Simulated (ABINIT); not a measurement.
# TlBr (Pm-3m): a self-consistent loop beyond G0W0, cycle by cycle, part 2 of 3

Aim: iterate the self-energy on TlBr (Pm-3m) and follow the gap from cycle to cycle.

ABINIT 10.8.3; PBE and many-body steps on it, plane waves. Known limits of the many-body steps: not at the basis limit; exchange with frozen shells missing; no spin-orbit coupling; coarse k mesh.

So far. Step 5 (evGW0, cycle 1): Against G0W0 in ABINIT (2×2×2 mesh, 51 bands, screening to 106.1 eV, Godby-Needs plasmon pole), the gap moves by +0.114 eV. This first cycle still uses the starting levels; it takes the full correction, at all points of the mesh, and its linearised value is 2.329 eV. Step 6 (evGW0, cycle 2): Against the cycle before, the gap moves by −0.038 eV.

## (7) evGW0, cycle 3

Level of this step: evGW0 on PBE, plane waves, norm-conserving pseudopotentials (ABINIT).

Input file run.abi:

```
acell 3*1.0 Angstrom
rprim 
  3.980000000000 0.000000000000 0.000000000000
  0.000000000000 3.980000000000 0.000000000000
  0.000000000000 0.000000000000 3.980000000000
ntypat 2
znucl 81 35
natom 2
typat 1 2
xred 
  0.000000000000 0.000000000000 0.000000000000
  0.500000000000 0.500000000000 0.500000000000
pp_dirpath "pseudos"
pseudos "Tl.upf, Br.upf"
ecut 27
ngkpt 2 2 2
nshiftk 1
shiftk 0 0 0
kptopt 1
chksymbreak 0
istwfk *1
occopt 1
irdwfk 1
optdriver 4
nband 51
gwcalctyp 10
ecutsigx 27
symsigma 1
nkptgw 4
kptgw 
  0.0000000000 0.0000000000 0.0000000000
  0.5000000000 0.0000000000 0.0000000000
  0.5000000000 0.5000000000 0.0000000000
  0.5000000000 0.5000000000 0.5000000000
bdgw 
  1 22
  1 22
  1 22
  1 22
ecuteps 3.9
irdscr 1
ppmodel 1
irdqps 1
indata_prefix "in"
outdata_prefix "out"
tmpdata_prefix "tmp"
```

Command:

```sh
OMP_NUM_THREADS=1 mpirun -n 4 abinit run.abi > log
```

What it wrote:

```text
.Version 10.8.3 of ABINIT. v10.8.2 released Aug 2026.

 Symmetries : space group Pm -3 m (#221); Bravais cP (primitive cubic)
[... echo of the input left out ...]
== DATASET  1 ==================================================================
-   mpi_nproc: 4, omp_nthreads: 1 (-1 if OMP is not activated)

--- !DatasetInfo
iteration_state: {dtset: 1, }
dimensions: {natom: 2, nkpt: 4, mband: 51, nsppol: 1, nspinor: 1, nspden: 1, mpw: 2897, }
cutoff_energies: {ecut:  27.0, pawecutdg:  -1.0, }
[...]
.  kptgw no:  2; Maximum DeltaE = (   0.081   0.025) for band index:  1
.  kptgw no:  3; Maximum DeltaE = (   0.123  -0.016) for band index: 20
.  kptgw no:  4; Maximum DeltaE = (   0.057   0.027) for band index:  1

== END DATASET(S) ==============================================================
================================================================================

 -outvars: echo values of variables after computation  --------
           etotal      0.0000000000E+00
            nband          51
             nkpt           4
          spgroup         221
 [... the other variables as echoed above ...]

 Calculation completed.
```

Elapsed: 12 s, on 4 MPI ranks of Arm Neoverse V1, shared host; peak memory 0.7 GiB.

This step gave:

```yaml
quasiparticle_gap_on_the_mesh: 2.411 eV
gap_of_the_density_functional_on_the_mesh: 1.863 eV
k_of_the_valence_top: 0.5, 0, 0
k_of_the_conduction_bottom: 0.5, 0, 0
least_direct_quasiparticle_gap_on_the_computed_points: 2.411 eV
```

Against the cycle before, the gap moves by +0.006 eV.

## (8) Screening, 2×2×2 mesh, 51 bands, screening to 106.1 eV

This step: RPA screening on PBE, plane waves, norm-conserving pseudopotentials.

run.abi, as its differences from that of step 7:

```diff
@@ -23,22 +23,13 @@
 irdwfk 1
-optdriver 4
+optdriver 3
 nband 51
+ecuteps 3.9
+inclvkb 2
+awtr 1
+symchi 1
 gwcalctyp 10
-ecutsigx 27
-symsigma 1
-nkptgw 4
-kptgw 
-  0.0000000000 0.0000000000 0.0000000000
-  0.5000000000 0.0000000000 0.0000000000
-  0.5000000000 0.5000000000 0.0000000000
-  0.5000000000 0.5000000000 0.5000000000
-bdgw 
-  1 22
-  1 22
-  1 22
-  1 22
-ecuteps 3.9
-irdscr 1
-ppmodel 1
-irdqps 1
+mbpt_sciss 0.703 eV
+nqptdm 1
+qptdm 
+  0 0 0
 indata_prefix "in"
```

What it wrote:

```text
.Version 10.8.3 of ABINIT. v10.8.2 released Aug 2026.

 Symmetries : space group Pm -3 m (#221); Bravais cP (primitive cubic)
[... echo of the input left out ...]
== DATASET  1 ==================================================================
-   mpi_nproc: 4, omp_nthreads: 1 (-1 if OMP is not activated)

--- !DatasetInfo
iteration_state: {dtset: 1, }
dimensions: {natom: 2, nkpt: 4, mband: 51, nsppol: 1, nspinor: 1, nspden: 1, mpw: 2897, }
cutoff_energies: {ecut:  27.0, pawecutdg:  -1.0, }
electrons: {nelect:   2.00000000E+01, charge:   0.00000000E+00, occopt:   1.00000000E+00, tsmear:   1.00000000E-02, }

 SCREENING: Calculation of the susceptibility and dielectric matrices

 Based on a program developped by R.W. Godby, V. Olevano, G. Onida, and L. Reining.
 Incorporated in ABINIT by V. Olevano, G.-M. Rignanese, and M. Torrent.
.Using double precision arithmetic ; gwpc =  8

[... cell and pseudopotentials left out ...]
--------------------------------------------------------------------------------

 ==== K-mesh for the wavefunctions ====
 Number of points in the irreducible wedge :     4
[... list of points left out ...]
 Together with 48 symmetry operations and time-reversal symmetry
 yields     8 points in the full Brillouin Zone.

 ==== Q-mesh for the screening function ====
 Number of points in the irreducible wedge :     4
[... list of points left out ...]
 Together with 48 symmetry operations and time-reversal symmetry
 yields     8 points in the full Brillouin Zone.

 setmesh: FFT mesh size selected  =    25x   25x   25
          total number of points  =        15625

 vcoul_init : cutoff-mode = AUXILIARY_FUNCTION
 q-points for optical limit:   1
     1)      0.000010    0.000020    0.000030

 Dielectric matrix will be calculated only for some
 selected q points provided by the user through the input variables
 nqptdm and qptdm

- screening: taking advantage of time-reversal symmetry
- Maximum band index for partially occupied states nbvw = 10
- Remaining bands to be divided among processors   nbcw = 41
- Number of bands treated by each node ~10

 rdqps: reading QP wavefunctions of the previous step
        looking for file in_QPS
 file not found, 1st iteration initialized with KS eigenelements

 screening : performing a first self-consistency
 update of the energies in W by a scissor operator
 applying a scissor operator of [eV] :   0.703

 Number of electrons calculated from density =   20.0000; Expected =   20.0000
 average of density, n =  0.047009
 r_s =    1.7189
 omega_plasma =   20.9145 [eV]

 calculating chi0 at frequencies [eV] :
  1    0.000000E+00    0.000000E+00
  2    0.000000E+00    2.091451E+01

--------------------------------------------------------------------------------
  q-point number  1        q = ( 0.000000, 0.000000, 0.000000) [r.l.u.]
--------------------------------------------------------------------------------
[... chi0 elements left out ...]
 For q-point:  0.000010 0.000020 0.000030
  dielectric constant =  13.0170
  dielectric constant without local fields =  14.6473

  Average fulfillment of the sum rule on Im[epsilon] for q-point    1 :     63.21  [%]
[... wings left out ...]
== END DATASET(S) ==============================================================
================================================================================

 -outvars: echo values of variables after computation  --------
           etotal      0.0000000000E+00
            nband          51
             nkpt           4
          spgroup         221
 [... the other variables as echoed above ...]

 Calculation completed.
```

Wall time 2.9 s (4 MPI ranks); peak memory 0.1 GiB; 11 s of CPU time.

This step gave:

```
ε∞ with local fields, on this mesh, along the program's q direction : 13.02
the same without local fields                                       : 14.65
plasma frequency                                                    : 20.91 eV
plane waves in the screening matrix                                 : 171
```

This screening uses the functional's bands under a rigid shift, the mean opening of the cycle before.

## (9) Screening, 2×2×2 mesh, 51 bands, screening to 106.1 eV

This step: RPA screening on PBE from quasiparticle energies, plane waves, norm-conserving pseudopotentials.

run.abi, as its differences from that of step 8:

```diff
@@ -29,7 +29,9 @@
 symchi 1
+irdqps 1
 gwcalctyp 10
-mbpt_sciss 0.703 eV
-nqptdm 1
+nqptdm 3
 qptdm 
-  0 0 0
+  0.5000000000 0.0000000000 0.0000000000
+  0.5000000000 0.5000000000 0.0000000000
+  0.5000000000 0.5000000000 0.5000000000
 indata_prefix "in"
```

Input file mrgscr.stdin:

```
2
merged
q0_SCR
out_SCR
1
```

Command:

```sh
OMP_NUM_THREADS=1 mpirun -n 4 abinit run.abi > log; mrgscr < mrgscr.stdin
```

What it wrote:

```text
.Version 10.8.3 of ABINIT. v10.8.2 released Aug 2026.

 Symmetries : space group Pm -3 m (#221); Bravais cP (primitive cubic)
[... echo of the input left out ...]
== DATASET  1 ==================================================================
-   mpi_nproc: 4, omp_nthreads: 1 (-1 if OMP is not activated)

--- !DatasetInfo
iteration_state: {dtset: 1, }
dimensions: {natom: 2, nkpt: 4, mband: 51, nsppol: 1, nspinor: 1, nspden: 1, mpw: 2897, }
cutoff_energies: {ecut:  27.0, pawecutdg:  -1.0, }
[...]
q-point number  1        q = ( 0.500000, 0.000000, 0.000000) [r.l.u.]
--------------------------------------------------------------------------------
[... chi0 elements left out ...]
  Average fulfillment of the sum rule on Im[epsilon] for q-point    2 :     80.50  [%]

--------------------------------------------------------------------------------
  q-point number  2        q = ( 0.500000, 0.500000, 0.000000) [r.l.u.]
--------------------------------------------------------------------------------
[... chi0 elements left out ...]
  Average fulfillment of the sum rule on Im[epsilon] for q-point    3 :     73.22  [%]

 [... 1 further q-points ...]
```

Run time: 2.7 s. Hardware: 4 MPI ranks; peak memory 0.1 GiB.

This step gave:

| Item | Value |
| --- | --- |
| plasma frequency | 20.91 eV |
| plane waves in the screening matrix | 171 |

This screening reads the quasiparticle levels of the cycle before.

## (10) evGW, cycle 1

This step: evGW on PBE, plane waves, norm-conserving pseudopotentials.

run.abi, as its differences from that of step 9:

```diff
@@ -23,12 +23,10 @@
 irdwfk 1
-optdriver 3
+optdriver 4
 nband 51
-ecuteps 3.9
-inclvkb 2
-awtr 1
-symchi 1
-irdqps 1
 gwcalctyp 10
-nqptdm 3
-qptdm 
+ecutsigx 27
+symsigma 1
+nkptgw 4
+kptgw 
+  0.0000000000 0.0000000000 0.0000000000
   0.5000000000 0.0000000000 0.0000000000
@@ -36,2 +34,11 @@
   0.5000000000 0.5000000000 0.5000000000
+bdgw 
+  1 22
+  1 22
+  1 22
+  1 22
+ecuteps 3.9
+irdscr 1
+ppmodel 1
+irdqps 1
 indata_prefix "in"
```

Command:

```sh
OMP_NUM_THREADS=1 mpirun -n 4 abinit run.abi > log
```

What it wrote:

```text
.Version 10.8.3 of ABINIT. v10.8.2 released Aug 2026.

 Symmetries : space group Pm -3 m (#221); Bravais cP (primitive cubic)
[... echo of the input left out ...]
== DATASET  1 ==================================================================
-   mpi_nproc: 4, omp_nthreads: 1 (-1 if OMP is not activated)

--- !DatasetInfo
iteration_state: {dtset: 1, }
dimensions: {natom: 2, nkpt: 4, mband: 51, nsppol: 1, nspinor: 1, nspden: 1, mpw: 2897, }
cutoff_energies: {ecut:  27.0, pawecutdg:  -1.0, }
[...]
.  kptgw no:  2; Maximum DeltaE = (  -0.467  -0.014) for band index:  1
.  kptgw no:  3; Maximum DeltaE = (  -0.275  -0.292) for band index:  1
.  kptgw no:  4; Maximum DeltaE = (  -0.468  -0.006) for band index:  1

== END DATASET(S) ==============================================================
================================================================================

 -outvars: echo values of variables after computation  --------
           etotal      0.0000000000E+00
            nband          51
             nkpt           4
          spgroup         221
 [... the other variables as echoed above ...]

 Calculation completed.
```

Elapsed: 12 s, on 4 MPI ranks; peak memory 0.7 GiB; 48 s of CPU time.

Numbers from this step:

- quasiparticle gap on the mesh: 2.550 eV
- gap of the density functional on the mesh: 1.863 eV
- k of the valence top: 0.5, 0, 0
- k of the conduction bottom: 0.5, 0, 0
- least direct quasiparticle gap on the computed points: 2.550 eV

Against G0W0 in ABINIT (2×2×2 mesh, 51 bands, screening to 106.1 eV, Godby-Needs plasmon pole), the gap moves by +0.221 eV.

## (11) Screening, 2×2×2 mesh, 51 bands, screening to 106.1 eV

This step: RPA screening on PBE, plane waves, norm-conserving pseudopotentials.

run.abi, as its differences from that of step 10:

```diff
@@ -23,22 +23,13 @@
 irdwfk 1
-optdriver 4
+optdriver 3
 nband 51
+ecuteps 3.9
+inclvkb 2
+awtr 1
+symchi 1
 gwcalctyp 10
-ecutsigx 27
-symsigma 1
-nkptgw 4
-kptgw 
-  0.0000000000 0.0000000000 0.0000000000
-  0.5000000000 0.0000000000 0.0000000000
-  0.5000000000 0.5000000000 0.0000000000
-  0.5000000000 0.5000000000 0.5000000000
-bdgw 
-  1 22
-  1 22
-  1 22
-  1 22
-ecuteps 3.9
-irdscr 1
-ppmodel 1
-irdqps 1
+mbpt_sciss 0.872 eV
+nqptdm 1
+qptdm 
+  0 0 0
 indata_prefix "in"
```

What it wrote:

```text
.Version 10.8.3 of ABINIT. v10.8.2 released Aug 2026.

 Symmetries : space group Pm -3 m (#221); Bravais cP (primitive cubic)
[... echo of the input left out ...]
== DATASET  1 ==================================================================
-   mpi_nproc: 4, omp_nthreads: 1 (-1 if OMP is not activated)

--- !DatasetInfo
iteration_state: {dtset: 1, }
dimensions: {natom: 2, nkpt: 4, mband: 51, nsppol: 1, nspinor: 1, nspden: 1, mpw: 2897, }
cutoff_energies: {ecut:  27.0, pawecutdg:  -1.0, }
[...]
[... chi0 elements left out ...]
 For q-point:  0.000010 0.000020 0.000030
  dielectric constant =  12.4906
  dielectric constant without local fields =  14.0303

  Average fulfillment of the sum rule on Im[epsilon] for q-point    1 :     63.65  [%]
[... wings left out ...]
== END DATASET(S) ==============================================================
================================================================================

 -outvars: echo values of variables after computation  --------
           etotal      0.0000000000E+00
            nband          51
             nkpt           4
          spgroup         221
 [... the other variables as echoed above ...]

 Calculation completed.
```

Elapsed: 2.9 s, on 4 MPI ranks; peak memory 0.1 GiB; 11 s of CPU time.

This step gave:

```yaml
eps_infinity_with_local_fields_on_this_mesh_along_the_program_s_q_direction: 12.49
the_same_without_local_fields: 14.03
plasma_frequency: 20.91 eV
plane_waves_in_the_screening_matrix: 171
```

This screening uses the functional's bands under a rigid shift, the mean opening of the cycle before.

## (12) Screening, 2×2×2 mesh, 51 bands, screening to 106.1 eV

This step: RPA screening on PBE from quasiparticle energies, plane waves, norm-conserving pseudopotentials.

run.abi, as its differences from that of step 11:

```diff
@@ -29,7 +29,9 @@
 symchi 1
+irdqps 1
 gwcalctyp 10
-mbpt_sciss 0.872 eV
-nqptdm 1
+nqptdm 3
 qptdm 
-  0 0 0
+  0.5000000000 0.0000000000 0.0000000000
+  0.5000000000 0.5000000000 0.0000000000
+  0.5000000000 0.5000000000 0.5000000000
 indata_prefix "in"
```

mrgscr.stdin is that of step 9.

Command:

```sh
OMP_NUM_THREADS=1 mpirun -n 4 abinit run.abi > log; mrgscr < mrgscr.stdin
```

What it wrote:

```text
.Version 10.8.3 of ABINIT. v10.8.2 released Aug 2026.

 Symmetries : space group Pm -3 m (#221); Bravais cP (primitive cubic)
[... echo of the input left out ...]
== DATASET  1 ==================================================================
-   mpi_nproc: 4, omp_nthreads: 1 (-1 if OMP is not activated)

--- !DatasetInfo
iteration_state: {dtset: 1, }
dimensions: {natom: 2, nkpt: 4, mband: 51, nsppol: 1, nspinor: 1, nspden: 1, mpw: 2897, }
cutoff_energies: {ecut:  27.0, pawecutdg:  -1.0, }
[...]
q-point number  1        q = ( 0.500000, 0.000000, 0.000000) [r.l.u.]
--------------------------------------------------------------------------------
[... chi0 elements left out ...]
  Average fulfillment of the sum rule on Im[epsilon] for q-point    2 :     81.23  [%]

--------------------------------------------------------------------------------
  q-point number  2        q = ( 0.500000, 0.500000, 0.000000) [r.l.u.]
--------------------------------------------------------------------------------
[... chi0 elements left out ...]
  Average fulfillment of the sum rule on Im[epsilon] for q-point    3 :     73.80  [%]

 [... 1 further q-points ...]
```

Elapsed: 2.8 s, on 4 MPI ranks; peak memory 0.1 GiB.

Numbers from this step:

```
plasma frequency                    : 20.91 eV
plane waves in the screening matrix : 171
```

This screening reads the quasiparticle levels of the cycle before.

## (13) evGW, cycle 2

This step: evGW on PBE, plane waves, norm-conserving pseudopotentials.

run.abi, as its differences from that of step 12:

```diff
@@ -23,12 +23,10 @@
 irdwfk 1
-optdriver 3
+optdriver 4
 nband 51
-ecuteps 3.9
-inclvkb 2
-awtr 1
-symchi 1
-irdqps 1
 gwcalctyp 10
-nqptdm 3
-qptdm 
+ecutsigx 27
+symsigma 1
+nkptgw 4
+kptgw 
+  0.0000000000 0.0000000000 0.0000000000
   0.5000000000 0.0000000000 0.0000000000
@@ -36,2 +34,11 @@
   0.5000000000 0.5000000000 0.5000000000
+bdgw 
+  1 22
+  1 22
+  1 22
+  1 22
+ecuteps 3.9
+irdscr 1
+ppmodel 1
+irdqps 1
 indata_prefix "in"
```

Command:

```sh
OMP_NUM_THREADS=1 mpirun -n 4 abinit run.abi > log
```

What it wrote:

```text
.Version 10.8.3 of ABINIT. v10.8.2 released Aug 2026.

 Symmetries : space group Pm -3 m (#221); Bravais cP (primitive cubic)
[... echo of the input left out ...]
== DATASET  1 ==================================================================
-   mpi_nproc: 4, omp_nthreads: 1 (-1 if OMP is not activated)

--- !DatasetInfo
iteration_state: {dtset: 1, }
dimensions: {natom: 2, nkpt: 4, mband: 51, nsppol: 1, nspinor: 1, nspden: 1, mpw: 2897, }
cutoff_energies: {ecut:  27.0, pawecutdg:  -1.0, }
[...]
.  kptgw no:  2; Maximum DeltaE = (   0.177  -0.003) for band index: 19
.  kptgw no:  3; Maximum DeltaE = (   0.108  -0.241) for band index:  1
.  kptgw no:  4; Maximum DeltaE = (   0.555  -0.138) for band index:  1

== END DATASET(S) ==============================================================
================================================================================

 -outvars: echo values of variables after computation  --------
           etotal      0.0000000000E+00
            nband          51
             nkpt           4
          spgroup         221
 [... the other variables as echoed above ...]

 Calculation completed.
```

Wall time 12 s (4 MPI ranks); peak memory 0.7 GiB.

This step gave:

```
quasiparticle gap on the mesh                         : 2.577 eV
gap of the density functional on the mesh             : 1.863 eV
k of the valence top                                  : 0.5, 0, 0
k of the conduction bottom                            : 0.5, 0, 0
least direct quasiparticle gap on the computed points : 2.577 eV
```

Against the cycle before, the gap moves by +0.027 eV.

## (14) Screening, 2×2×2 mesh, 51 bands, screening to 106.1 eV

This step: RPA screening on PBE, plane waves, norm-conserving pseudopotentials.

run.abi, as its differences from that of step 13:

```diff
@@ -23,22 +23,13 @@
 irdwfk 1
-optdriver 4
+optdriver 3
 nband 51
+ecuteps 3.9
+inclvkb 2
+awtr 1
+symchi 1
 gwcalctyp 10
-ecutsigx 27
-symsigma 1
-nkptgw 4
-kptgw 
-  0.0000000000 0.0000000000 0.0000000000
-  0.5000000000 0.0000000000 0.0000000000
-  0.5000000000 0.5000000000 0.0000000000
-  0.5000000000 0.5000000000 0.5000000000
-bdgw 
-  1 22
-  1 22
-  1 22
-  1 22
-ecuteps 3.9
-irdscr 1
-ppmodel 1
-irdqps 1
+mbpt_sciss 0.882 eV
+nqptdm 1
+qptdm 
+  0 0 0
 indata_prefix "in"
```

What it wrote:

```text
.Version 10.8.3 of ABINIT. v10.8.2 released Aug 2026.

 Symmetries : space group Pm -3 m (#221); Bravais cP (primitive cubic)
[... echo of the input left out ...]
== DATASET  1 ==================================================================
-   mpi_nproc: 4, omp_nthreads: 1 (-1 if OMP is not activated)

--- !DatasetInfo
iteration_state: {dtset: 1, }
dimensions: {natom: 2, nkpt: 4, mband: 51, nsppol: 1, nspinor: 1, nspden: 1, mpw: 2897, }
cutoff_energies: {ecut:  27.0, pawecutdg:  -1.0, }
[...]
[... chi0 elements left out ...]
 For q-point:  0.000010 0.000020 0.000030
  dielectric constant =  12.4611
  dielectric constant without local fields =  13.9957

  Average fulfillment of the sum rule on Im[epsilon] for q-point    1 :     63.68  [%]
[... wings left out ...]
== END DATASET(S) ==============================================================
================================================================================

 -outvars: echo values of variables after computation  --------
           etotal      0.0000000000E+00
            nband          51
             nkpt           4
          spgroup         221
 [... the other variables as echoed above ...]

 Calculation completed.
```

Run time: 2.9 s. Hardware: 4 MPI ranks; peak memory 0.1 GiB; 11 s of CPU time.

This step gave:

| Item | Value |
| --- | --- |
| ε∞ with local fields, on this mesh, along the program's q direction | 12.46 |
| the same without local fields | 14.00 |
| plasma frequency | 20.91 eV |
| plane waves in the screening matrix | 171 |

This screening uses the functional's bands under a rigid shift, the mean opening of the cycle before.

[end of part 2 of 3]

[Paths, hosts, dates, memory and timing lines, banners, echoed tables and standing remarks are left out of the program output.]

[Logs are printed without paths, hosts, clocks, repeated set-up lines and the standing remarks that a program may print on its own settings, such as how far it seeks lower states.]

[Runs of the session that timed out or met a known fault of the program may be left out.]

[Hosts, paths, dates, database ids (printed as entryN), source tags and the programs' standing remarks are cut or masked in the printed files.]

[G0W0 gaps are taken among the corrected bands and points alone; a level outside them can change the order at an edge.]

[Where the unnamed code stands beside ABINIT at settings called matched, ABINIT's density can come from a denser mesh and the files from another edition; pairs whose starting gaps differed by over 0.03 eV were left out, so agreement reads better than it is.]
